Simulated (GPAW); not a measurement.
```
Dielectric function and optical constants of MgO (Periclase)
1.0
     0.00000    2.10850    2.10850
     2.10850    0.00000    2.10850
     2.10850    2.10850    0.00000
Mg O
1 1
Direct
  0.00000 0.00000 0.00000
  0.50000 0.50000 0.50000
# method: DFT, PBE, plane-wave PAW (GPAW data sets), scalar-relativistic, RPA, optical limit (and 2 further levels or steps)
# program: GPAW 26.7.0
# settings of one run: response mesh 17×17×17, line width 0.12 eV, local field cutoff 70 eV, cutoff 550 eV, RPA kernel
# cost: 3 runs, 1.9 min in all on 1 thread of Arm Neoverse N1, shared host (the runs of this entry)
# notes: The database entry behind the starting cell differs from later determinations by our own check (about 0.1 % long). In this version of GPAW the matrix elements of the optical limit are incomplete, which can lower ε − 1 by up to a tenth where first-row anions or d states rule, and shift it by more in d metals. Excitons and phonon-assisted transitions are missing; PBE gaps are as a rule too small, which pulls the onset down and ε∞ up. Distinct maxima of Im ε, read by a parabola through the highest points, lie at 8.74 eV (3.5), 9.10 eV (3.3), 11.16 eV (4.9) and 11.84 eV (3.3).
# electronic dielectric constant ε∞, mean over x, y and z (by symmetry where fewer were run) (RPA): 3.02
# main peak of Im epsilon, first axis: 11.2 eV
```

```
SiC (Moissanite): optical spectrum from first principles
1.0
     3.07600    0.00000    0.00000
    -1.53800    2.66389    0.00000
     0.00000    0.00000    5.04800
Si C
2 2
Direct
  0.66667 0.33333 0.50000
  0.33333 0.66667 0.00000
  0.66667 0.33333 0.88500
  0.33333 0.66667 0.38500
# method: DFT, PBE, plane-wave PAW (GPAW data sets), scalar-relativistic, RPA, optical limit (and 2 further levels or steps)
# program: GPAW 26.7.0
# settings of one run: response mesh 15×15×8, line width 0.2 eV, local field cutoff 60 eV, cutoff 500 eV, RPA kernel
# cost: 3 runs, 6.2 min in all on 1 thread of Arm Neoverse N1, shared host (the runs of this entry)
# notes: Excitons and phonon-assisted transitions are missing; PBE gaps are as a rule too small, which pulls the onset down and ε∞ up.
# electronic dielectric constant ε∞, mean over x, y and z (by symmetry where fewer were run) (RPA): 6.80
# main peak of Im epsilon, first axis: 6.93 eV
# centre of weight of the strongest loss peak in the window, first axis: 22.2 eV
```

[Machine, clock and banner lines and Python warnings are left out of the logs.]

[Logs are printed without paths, hosts, clocks, repeated set-up lines and the standing remarks that a program may print on its own settings, such as how far it seeks lower states.]

[Hosts, paths, dates, database ids (printed as entryN), source tags and the programs' standing remarks are cut or masked in the printed files.]
